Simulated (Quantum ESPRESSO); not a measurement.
## Dielectric function and optical constants of TePb

Wanted: where TePb starts to absorb, how strongly, and its refractive index.

Program: Quantum ESPRESSO 7.5. Level of theory: DFT, PBE, plane waves with norm-conserving potentials (PseudoDojo), scalar-relativistic, independent-particle optical response without local fields and without the non-local commutator. Results are calculated unless marked as measured.

Report form: the programs' logs are mostly left out.

## (1) Starting point

It takes space group Fm-3m (No. 225, cubic). Conventional cell: a = 6.462 Å, b = 6.462 Å, c = 6.462 Å, α = 90.00°, β = 90.00°, γ = 90.00°. Pb has 6 Te at 3.23 Å nearest. Nearest to Te lie 6 Pb at 3.23 Å. Farther neighbours and most contacts between anions are not listed.

## (2) Ground state

The self-consistent density comes first; it also tells whether there is a gap, which decides the occupations and the need for a Drude term.

This step: DFT, PBE, plane waves with norm-conserving potentials (PseudoDojo), scalar-relativistic, ground state (Quantum ESPRESSO 7.5).

The input, scf.in:

```
&control
  calculation = 'scf'
  prefix = 'x'
  outdir = './tmp'
  pseudo_dir = './'
  verbosity = 'high'
/
&system
  ibrav = 0
  nat = 2
  ntyp = 2
  ecutwfc = 70
  occupations = 'smearing'
  smearing = 'fd'
  degauss = 0.003675
  nbnd = 19
/
&electrons
  conv_thr = 1e-09
  electron_maxstep = 100
/
ATOMIC_SPECIES
  Pb 1.0 Pb.upf
  Te 1.0 Te.upf
CELL_PARAMETERS angstrom
  0.000000000000 3.231000000000 3.231000000000
  3.231000000000 0.000000000000 3.231000000000
  3.231000000000 3.231000000000 0.000000000000
ATOMIC_POSITIONS crystal
  Pb 0.000000000000 0.000000000000 0.000000000000
  Te 0.500000000000 0.500000000000 0.500000000000
K_POINTS automatic
  6 6 6 0 0 0
```

Started as:

```
> mpirun -n 4 pw.x -nk 4 -in scf.in
```

Elapsed: 6.8 s, on 4 MPI ranks of Arm Neoverse V1, shared host; peak memory 0.08 GiB.

Numbers from this step:

| Item | Value |
| --- | --- |
| total energy | -350.5 Ry |
| gap on the k-mesh | 0.7358 eV |
| direct gap on the mesh | 0.7358 eV |

There is a gap, 0.74 eV on this mesh (points off the mesh can give less), so no carriers' term is needed.

## (3) Ground state with the final occupations

The ground state once more, with the occupations that the first run showed to fit.

scf.in: that of step 2 with these lines changed.

```diff
@@ -12,6 +12,3 @@
   ecutwfc = 70
-  occupations = 'smearing'
-  smearing = 'fd'
-  degauss = 0.003675
-  nbnd = 19
+  occupations = 'fixed'
 /
```

Started as:

```
> mpirun -n 4 pw.x -nk 4 -in scf.in
```

It took 6.7 s on 4 MPI ranks; peak memory 0.08 GiB.

## (4) Bands on the whole mesh, 9×9×9

The response needs many more empty bands than the density does.

This step: DFT, PBE, plane waves with norm-conserving potentials (PseudoDojo), scalar-relativistic, bands at fixed density (Quantum ESPRESSO 7.5).

nscf.in, as its differences from scf.in of step 3:

```diff
@@ -1,3 +1,3 @@
 &control
-  calculation = 'scf'
+  calculation = 'nscf'
   prefix = 'x'
@@ -5,3 +5,2 @@
   pseudo_dir = './'
-  verbosity = 'high'
 /
@@ -13,2 +12,5 @@
   occupations = 'fixed'
+  nbnd = 42
+  nosym = .true.
+  noinv = .true.
 /
@@ -17,2 +19,3 @@
   electron_maxstep = 100
+  diago_full_acc = .true.
 /
@@ -29,2 +32,2 @@
 K_POINTS automatic
-  6 6 6 0 0 0
+  9 9 9 0 0 0
```

Started as:

```
> mpirun -n 4 pw.x -nk 4 -in nscf.in
```

Wall time 9.1 min (4 MPI ranks); peak memory 0.07 GiB; 36 min of CPU time.

## (5) Dielectric function

With the density converged, the vertical transitions are summed over the zone.

This step: DFT, PBE, plane waves with norm-conserving potentials (PseudoDojo), scalar-relativistic, independent-particle optical response without local fields and without the non-local commutator (Quantum ESPRESSO 7.5).

The input, epsilon.in:

```
&inputpp
  prefix = 'x'
  outdir = './tmp'
  calculation = 'eps'
/
&energy_grid
  smeartype = 'gauss'
  intersmear = 0.4
  wmin = 0.0
  wmax = 22
  nw = 500
/
```

Started as:

```
> mpirun -n 4 epsilon.x -nk 4 -in epsilon.in
```

Elapsed: 2.8 s, on 4 MPI ranks; peak memory 0.05 GiB; 11 s of CPU time.

Numbers from this step:

| Quantity | Value |
| --- | --- |
| electronic dielectric constant ε∞, mean over x, y and z (by symmetry where fewer were run) | 20.64 |
| centre of weight of the strongest loss peak in the window | 13.62 eV |

The Im ε, any direction has structure finer than the step of the table below, so its rows give means over 1 eV, whole bins alone (the curve runs from 0 to 22 eV). Peaks (eV: height): 1.9: 43.8.

Sum at mesh points, not converged in k; values under the direct gap are tails of Lorentzian lines. Im ε, any direction against photon energy; means over each step:

```csv
photon energy (eV),"Im ε, any direction"
1,6.87
2,33.3
3,10.7
4,3.60
5,2.05
6,3.15
7,3.39
8,1.80
9,1.34
10,1.07
11,0.722
12,0.540
13,0.402
14,0.318
15,0.279
16,0.216
17,0.158
18,0.152
19,0.137
20,0.119
21,0.134
```

Sum at mesh points, not converged in k. Table of reflectivity at normal incidence, any direction by photon energy; read off at these points:

photon energy (eV), reflectivity at normal incidence, any direction (%) and a bar:
```
      0.0       40.9 #################
      1.0       46.1 ####################
      2.0       63.3 ###########################
      2.8       70.2 ##############################
      3.0       67.3 #############################
      4.0       61.3 ##########################
      5.0       34.6 ###############
      6.0       22.2 #########
      7.0       33.2 ##############
      7.6       43.6 ##################
      8.0       39.8 #################
      9.0       34.8 ###############
     10.0       33.9 ##############
     10.4       36.0 ###############
     11.0       35.8 ###############
     11.2       36.7 ################
     12.0       24.5 ##########
     13.0       22.8 #########
     14.0       14.9 ######
     15.0        9.0 ###
     16.0        7.6 ###
     17.0        4.0 #
     18.0        2.6 #
     19.0        2.0 
     20.0        1.3 
     21.0        1.3 
     22.0        1.0
```

Sum at mesh points, not converged in k; values under the direct gap are tails of Lorentzian lines. Table of loss function −Im 1/ε at q → 0, any direction by energy loss; read off at these points:

```csv
energy loss (eV),"loss function −Im 1/ε at q → 0, any direction"
0.00,0
0.50,0.00253
1.00,0.00627
1.50,0.0142
2.00,0.0237
2.50,0.0326
3.00,0.0551
3.50,0.0805
4.00,0.120
4.50,0.200
5.00,0.429
5.16,0.504
5.50,0.417
6.00,0.302
6.50,0.307
7.00,0.254
7.50,0.267
8.00,0.367
8.50,0.522
9.00,0.536
9.50,0.728
10.00,0.659
10.50,0.890
11.00,0.930
11.50,1.47
12.00,1.69
12.50,2.17
13.00,2.69
13.50,2.52
13.84,2.82
14.00,2.65
14.50,2.22
15.00,1.77
15.50,1.69
16.00,1.45
16.50,0.975
17.00,0.668
17.50,0.578
18.00,0.472
18.50,0.487
19.00,0.358
19.50,0.335
20.00,0.246
20.50,0.305
21.00,0.320
21.50,0.247
22.00,0.211
```

Optical constants at common wavelengths, from n + ik = √ε:

```csv
wavelength (nm),n,k,R (%),1/α
1550,4.94,0.279,44.1,441 nm
800,5.92,1.788,53.7,36 nm
532,3.37,4.577,66.4,9.2 nm
365,1.11,2.818,64.2,10 nm
308,0.74,2.104,60.4,12 nm
248,0.75,1.230,34.6,16 nm
193,1.23,1.329,27.0,12 nm
```

Below the direct gap, k and the depth come from the tails of the Lorentzian lines, not from transitions.

## (6) Summary of results

```json
{
 "electronic dielectric constant ε∞, mean over x, y and z (by symmetry where fewer were run) (independent particles)": "20.6",
 "centre of weight of the strongest loss peak in the window, first axis": "13.6 eV"
}
```

In words: At this level (PBE, independent particles) TePb has ε∞ = 20.6 and n = 4.94 at 1550 nm. Excitons and phonon-assisted transitions are missing, and so are local fields; PBE gaps are as a rule too small, which pulls the onset down and ε∞ up, while the missing spin-orbit coupling works the other way with such heavy atoms. Spin-orbit coupling is left out although heavy atoms are present. epsilon.x leaves out the commutator of the non-local potential, so its intensities are off, as a rule too high. The sum runs over mesh points 0.19 Å⁻¹ apart with no interpolation, so peaks are partly noise of the mesh; over so small a direct gap single mesh points weigh heavily, so ε∞, n and their changes from run to run can be far off.

[Machine, clock, banner and «Message from routine» lines are left out of the logs.]

[Logs are printed without paths, hosts, clocks, repeated set-up lines and the standing remarks that a program may print on its own settings, such as how far it seeks lower states.]

[Hosts, paths, dates, database ids (printed as entryN), source tags and the programs' standing remarks are cut or masked in the printed files.]
